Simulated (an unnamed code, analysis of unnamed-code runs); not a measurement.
# A hop of H in BaZrO3 (Pm-3m), charge +1, part 4 of 4

How high is the barrier when H changes place in BaZrO3 (Pm-3m)? The case: H turning about O, charge +1, in a cell of 80 host atoms with 1 H put in.

unnamed code; plane-wave PAW DFT, PBEsol; nudged elastic band between two relaxed defect structures at fixed charge in a uniform background.

So far: Set-up; Relaxation of the start point, charge +1; Relaxation of the end point, charge +1; Nudged elastic band, charge +1.

### 4. Nudged elastic band, charge +1 (continued)

Images along the path:

```csv
image,path (Å),energy (eV),"H81: x, y, z (Å)"
0,0.000,0.0000,"7.081, 8.358, 6.299"
1,0.532,0.0262,"7.020, 8.341, 6.185"
2,1.065,0.1469,"6.732, 8.348, 5.784"
3,1.499,0.0531,"6.409, 8.344, 5.535"
4,1.932,-0.0003,"6.207, 8.337, 5.434"
```

This step gave:

- free energy: -186953.8908 eV
- barrier forward: 0.1469 eV
- barrier backward: 0.1472 eV
- end less start: -2.73e-4 eV
- hop length: 1.230 Å

Track of the atom that was set to move:

```csv
image,x (Å),y (Å),z (Å),nearest neighbour,distance (Å)
0,7.081,8.358,6.299,O,0.988
1,7.02,8.341,6.185,O,0.982
2,6.732,8.348,5.784,O,0.974
3,6.409,8.344,5.535,O,0.98
4,6.207,8.337,5.434,O,0.986
```

The band met its tolerance of 0.04 eV/Å after 10 iterations, with image 2 on top (the start counts as 0). H81, which moves farthest between the ends, has 1 O at 0.99 Å nearest at the start and 1 O at 0.97 Å at the top.

### 5. Single point at the top of the path, PBEsol

A single point at the top of the band gives the levels near the gap and the populations there.

This step: plane-wave PAW DFT, PBEsol; single point of a defect supercell on a structure of the PBEsol path.

Contents of qp1_c80k1s.top.probe/input.yaml:

```yaml
crystal:
  lattice:
    - [0.0, 8.36127347, 8.36127347]
    - [8.36127347, 0.0, 8.36127347]
    - [8.36127347, 8.36127347, 0.0]
  atoms:
    - { symbol: Ba, position: [-0.00109488, -0.0002492, 1.254e-05] }
    - { symbol: Ba, position: [0.24921498, 0.24835552, 0.24595689] }
[... 1 atom line left out ...]
    - { symbol: Zr, position: [0.36543431, 0.38445022, 0.36350539] }
[... 7 atom lines left out ...]
    - { symbol: Ba, position: [0.23426932, 0.24911076, 0.76500151] }
[... 5 atom lines left out ...]
    - { symbol: O, position: [0.26662706, 0.23650999, 0.51216957] }
[... 21 atom lines left out ...]
    - { symbol: O, position: [0.26669056, 0.48113689, 0.51336676] }
[... 8 atom lines left out ...]
    - { symbol: O, position: [0.48721242, 0.26264055, 0.2370465] }
[... 3 atom lines left out ...]
    - { symbol: Zr, position: [0.63534219, 0.11442001, 0.63348557] }
[... 1 atom line left out ...]
    - { symbol: O, position: [0.52526774, 0.24866107, 0.47392706] }
[... 1 atom line left out ...]
    - { symbol: O, position: [0.4863936, 0.01663256, 0.73283255] }
[... 1 atom line left out ...]
    - { symbol: O, position: [0.48621161, 0.26234505, 0.73229441] }
[... 7 atom lines left out ...]
    - { symbol: O, position: [0.48697363, 0.5110905, 0.23841464] }
[... 3 atom lines left out ...]
    - { symbol: Ba, position: [0.50025185, 0.50092951, 0.49885422] }
[... 9 atom lines left out ...]
    - { symbol: H, position: [0.44249852, 0.24922094, 0.55588459] }
total_charge: 1
basis:
  ecutwfc: 420
  xc_grid: 2
hamiltonian:
  xc: pbesol
kpoints:
  mp_grid: { grid: [1, 1, 1], shift: [0.25, 0.25, 0.25] }
scf:
  occupations: { method: fixed }
  max_iter: 120
output:
  forces: true
  eigenvalues: true
  eigenstates: { localisation: true }
  populations: true
  write_density: true
  write_potential: true
  volumetric_format: npy
  elf: true
checkpoint:
  write: "../qp1_c80k1s.top.probe.run"
  compress: false
  write_wavefunctions: false
  write_every: 100000
```

The run is started by

```sh
$ dft run input.yaml --threads 8 --pin off --max-ram 14131MiB --backend cpu --events-out ev --progress --plain --runs-dir out
```

Numbers of over 12 decimals in the logs are rounded to 6 here.

The log of the run:

```text
[...]
Crystal: 81 atoms, lattice volume = 1169.088 Å³
Basis set: ecut = 420 eV, 22995 PW (Γ), exchange–correlation on 160×160×160 points (8 copies of the dense FFT grid, shifted against one another)
Bands: 401, of which v1, the nominal top of the filled ones, is band 320 counted from 1 (319 counted from 0)
Symmetry: 1 space group operations
[...]
k-points: 1
[...]
SCF iter   1: F=—  HF=-186954.284639 eV  |F-HF|=—  |Δ(HF+E_count)|=         —  Δρ=1.27e-2  dr2=1.67e0  ethr=1.77e-3  ⟨swp⟩=5.0  Hψ=1446  notcnv=0  defer=78
[...]
SCF iter   9: F=-186953.890787 eV  HF=-186953.890787 eV  |F-HF|=6.23e-8  |Δ(HF+E_count)|=   9.19e-8  Δρ=2.71e-6  dr2=7.58e-8  ethr=1.56e-11  ⟨swp⟩=8.0  Hψ=2468  notcnv=0
SCF 1 converged in 9 iterations: F = -186953.890787 eV  dr2 = 7.58e-8
[...]
SCF converged after 9 iterations
Free energy (F): -186953.890787 eV
[...]
atom  53  Zr     0.00307105     0.01442971    -0.00200419
  [... 1 atom left out ...]
  atom  55  O     -0.02025270    -0.01549792     0.02036176
  [... 3 atoms left out ...]
  atom  59  O     -0.00046924     0.00137008    -0.00230136
  [... 7 atoms left out ...]
  atom  67  O      0.00175330     0.00186154    -0.00210655
  [... 13 atoms left out ...]
  atom  81  H      0.02003845     0.00560620    -0.01772735
  max |Σ_I F_I| component: 1.04e-5 eV/Å
--- Band table (eV) ---
[...]
--- Löwdin populations: 81 sites ---
  site symbol       q [e]
     0     Ba      8.1982
     1     Ba      8.1971
  [... 1 atom left out ...]
     3     Zr     10.8049
[...]
11     Ba      8.1874
[...]
17      O      6.8621
[...]
39      O      6.8623
[...]
48      O      6.8512
  [... 3 atoms left out ...]
    52     Zr     10.8043
  [... 1 atom left out ...]
    54      O      6.7972
  [... 3 atoms left out ...]
    58      O      6.8631
  [... 7 atoms left out ...]
    66      O      6.8495
  [... 13 atoms left out ...]
    80      H      0.6815
  spilling = 0.009790 (of n_electrons = 640.000000)
[key lines of the parts left out:]
Fermi energy:    9.692834 eV
```

The job ended after 28 s (8 threads of Arm Neoverse V2, shared host; peak memory 2.7 GiB).

Read from the output:

```
free energy : -186953.8908 eV
```

States next to the filling edge at the first k-point, on the run's own zero (eigenstates.tsv). The participation number counts the atoms that a state is spread over, of 81; bands count from 0.

```csv
spin,band,energy (eV),occupation,participation,largest share on,share
both,314,9.528,2.00,30.2,O25,0.08
both,315,9.560,2.00,37.0,O25,0.06
both,316,9.638,2.00,36.1,O75,0.05
both,317,9.652,2.00,33.8,O5,0.05
both,318,9.658,2.00,36.3,O59,0.04
both,319,9.693,2.00,34.2,O18,0.04
both,320,13.151,0.00,41.8,Zr3,0.04
both,321,13.173,0.00,39.9,Zr54,0.05
both,322,13.198,0.00,40.2,Zr3,0.05
both,323,13.448,0.00,34.3,Zr43,0.04
both,324,13.474,0.00,32.8,Zr74,0.06
```

Under PBEsol at one point at (¼, ¼, ¼), the highest filled state is spread over 34 of 81 atoms, and the lowest empty one, 3.46 eV above it, is spread over 42 of 81 atoms.

Löwdin populations of the atoms near the centre, and their excess over far atoms of the same element, which can also hold differences between inequivalent host sites (the log counts sites from 0):

```csv
atom,distance from the centre (Å),electrons,excess
H81,0.71,0.681,-
O55,1.06,6.797,-0.063
Zr4,1.64,10.805,0.001
O40,2.07,6.862,0.002
O18,2.09,6.862,0.002
Ba12,2.73,8.187,-0.010
O67,2.92,6.850,-0.011
O49,2.94,6.851,-0.009
```

Valence density in the ac plane at fractional y = 0.292, through the centre, with atoms of Ba and O and H within 0.45 Å of it. It is the smooth field of the valence electrons, not physical close to the nuclei.

Values in e/Å³, 13 rows by 16 columns, each cell a mean:
```
2.1 0.3 0.1 0.9 1.5 0.6 0.7 1.3 2.1 0.4 0.1 0.9 1.5 0.6 0.7 1.5
0.3 0.2 0.3 0.2 0.2 0.3 1.0 0.6 0.4 0.2 0.2 0.2 0.2 0.3 0.9 0.5
0.3 0.2 0.9 1.1 0.6 0.1 0.5 1.0 0.2 0.1 0.6 1.1 0.6 0.2 0.5 1.2
2.1 0.2 0.6 1.2 1.2 0.3 0.5 3.5 1.8 0.2 0.4 1.2 1.2 0.5 0.4 2.8
0.6 0.2 0.1 0.3 0.5 0.2 0.1 0.5 0.7 0.2 0.1 0.3 0.7 0.4 0.1 0.3
0.2 0.1 0.2 0.5 0.3 0.1 0.2 0.3 0.1 0.1 0.2 0.5 0.3 0.1 0.1 0.3
2.3 0.3 0.2 1.1 1.6 0.4 0.3 1.3 1.9 0.3 0.2 1.2 1.5 0.4 0.3 1.6
1.5 0.5 0.1 0.2 0.5 0.5 0.6 0.6 1.7 0.5 0.1 0.2 0.5 0.6 1.1 0.8
0.2 0.2 0.4 0.4 0.2 0.1 0.5 0.4 0.1 0.1 0.3 0.4 0.2 0.1 0.5 0.6
1.1 0.1 0.7 1.3 1.0 0.2 0.7 3.0 1.0 0.1 0.6 1.3 1.0 0.3 0.5 2.7
1.5 0.2 0.2 0.9 1.2 0.5 0.2 1.7 1.7 0.2 0.2 0.9 1.2 0.6 0.2 1.2
0.2 0.1 0.1 0.2 0.3 0.2 0.1 0.1 0.2 0.1 0.1 0.2 0.3 0.2 0.1 0.1
0.7 0.1 0.3 1.3 0.8 0.1 0.2 0.7 0.5 0.1 0.3 1.3 0.8 0.1 0.3 1.1
```
Columns run along a (11.8 Å), rows up along c (11.8 Å). Atoms in or near the plane, at fractional coordinates: Ba at (0.25, 0.25), O at (0.01, 0.99), O at (0.99, 0.24), Ba at (0.23, 0.77), O at (0.02, 0.48), O at (0.99, 0.74), Ba at (0.76, 0.24), O at (0.49, 0.24), Ba at (0.75, 0.75), O at (0.53, 0.47), O at (0.49, 0.73), H at (0.44, 0.56).

Electrostatic potential energy in the ac plane at fractional y = 0.292, through the centre, with atoms of Ba and O and H within 0.45 Å of it. With pseudopotentials it is smooth inside the atoms' cores, unlike the true potential.

Values in eV, 13 rows by 16 columns, each cell a mean:
```
 -9  13  14   7  -1   2  -3  -1  -9  13  14   7  -2   2  -3  -3
 11  12   7   9  12   6 -11  -2  10  13  10  10  12   6 -10   0
 11   9 -13 -20  -3  11   9   1  12  11  -4 -17  -4  10   9   0
 -7  13  -2 -23 -20   5  11 -20  -4  14   2 -22 -24  -1  12 -14
 10  14  13   6   0   7  12  11   8  14  13   5  -6   2  12  13
 13  12  14  12  13  12   7   9  13  13  14  12  12  12  14  14
 -8  13  14   4  -3   9   8  -3  -5  13  14   2  -2   7   8  -4
 -2  12  14  14  11   3  -5   4  -4  10  14  14  11   2 -13   0
 11  12   4   1   9  10   2   5  12  12   5   1   9  10   2   2
  4  12  -7 -25 -15   8   9 -15   5  12  -4 -24 -17   6  11 -14
 -1  14   8 -13 -21  -1  13  -1  -2  14   9 -12 -22  -4  12   3
 13  13  14  12   6   9  13  15  13  13  14  12   6   8  13  14
  9  13  14   1   7  11  13   9  11  13  14   1   7  11  12   4
```
Columns run along a (11.8 Å; values clipped at the 3rd and 97th percentile), rows up along c (11.8 Å). Atoms in or near the plane, at fractional coordinates: Ba at (0.25, 0.25), O at (0.01, 0.99), O at (0.99, 0.24), Ba at (0.23, 0.77), O at (0.02, 0.48), O at (0.99, 0.74), Ba at (0.76, 0.24), O at (0.49, 0.24), Ba at (0.75, 0.75), O at (0.53, 0.47), O at (0.49, 0.73), H at (0.44, 0.56).

ELF in the ac plane at fractional y = 0.292, through the centre, with atoms of Ba and O and H within 0.45 Å of it. It is the smooth field of the valence electrons, not physical close to the nuclei.

Ten even steps from '0' (0.04) to '9' (0.87), each cell a mean:
```
897203799851114899851168997211379
997300268842553489962014786245426
454101112321476226741000133125641
000158863000123201111366410001321
310389999610245431002899984013555
861179647950389886302897589414898
885138977993169879720598559822698
997202799994027899840058999950268
554100024552001467630001478730013
000002321000021001100133111100010
420015887410168631000378752001466
874004899851037887510379986101589
888401689861003889961048997211279
998610157742331499983003686236426
476300001211353137751000022125641
011014541000122100100255300001321
310169998510255542002899973013555
861169867961389887302897688405898
885128964894158879720598459822798
986203898997116899840059989950268
554100147885100356520002578740013
000002311110000001100132111100111
410026886300025642000478751002576
873016999730037887410489986102699
```
Columns run along a (11.8 Å), rows up along c (11.8 Å). Atoms in or near the plane, at fractional coordinates: Ba at (0.25, 0.25), O at (0.01, 0.99), O at (0.99, 0.24), Ba at (0.23, 0.77), O at (0.02, 0.48), O at (0.99, 0.74), Ba at (0.76, 0.24), O at (0.49, 0.24), Ba at (0.75, 0.75), O at (0.53, 0.47), O at (0.49, 0.73), H at (0.44, 0.56).

The distance between the highest filled and the lowest empty level goes from 3.46 eV at the start to 3.46 eV at the top.

### 6. Results

```
barrier forward                         : 0.15 eV
barrier backward                        : 0.15 eV
end less start                          : 0.00 eV
hop length                              : 1.23 Å
band iterations, as the log counts them : 10
```

The top of the band lies 0.15 eV above the start and 0.15 eV above the end, which are alike in energy and neighbours. In the end relaxations the farther half of the atoms moved by 0.13 Å r.m.s. or more, so the host itself may distort at this sampling, and part of the barrier may belong to that. For hydrogen, zero-point energy and tunnelling change the rate much, so no rate follows from this barrier alone. The order of the top as a saddle was not checked for all atoms, so a bent path could be lower. No image-charge correction is applied; it largely cancels along a path if the charge stays localised alike. Limits: one k-point off the zone centre stands for the whole zone; spin–orbit coupling, which can matter with heavy atoms, is left out.

[Logs are printed without paths, hosts, clocks, repeated set-up lines and the standing remarks that a program may print on its own settings, such as how far it seeks lower states.]

[Hosts, paths, dates, database ids (printed as entryN), source tags and the programs' standing remarks are cut or masked in the printed files.]
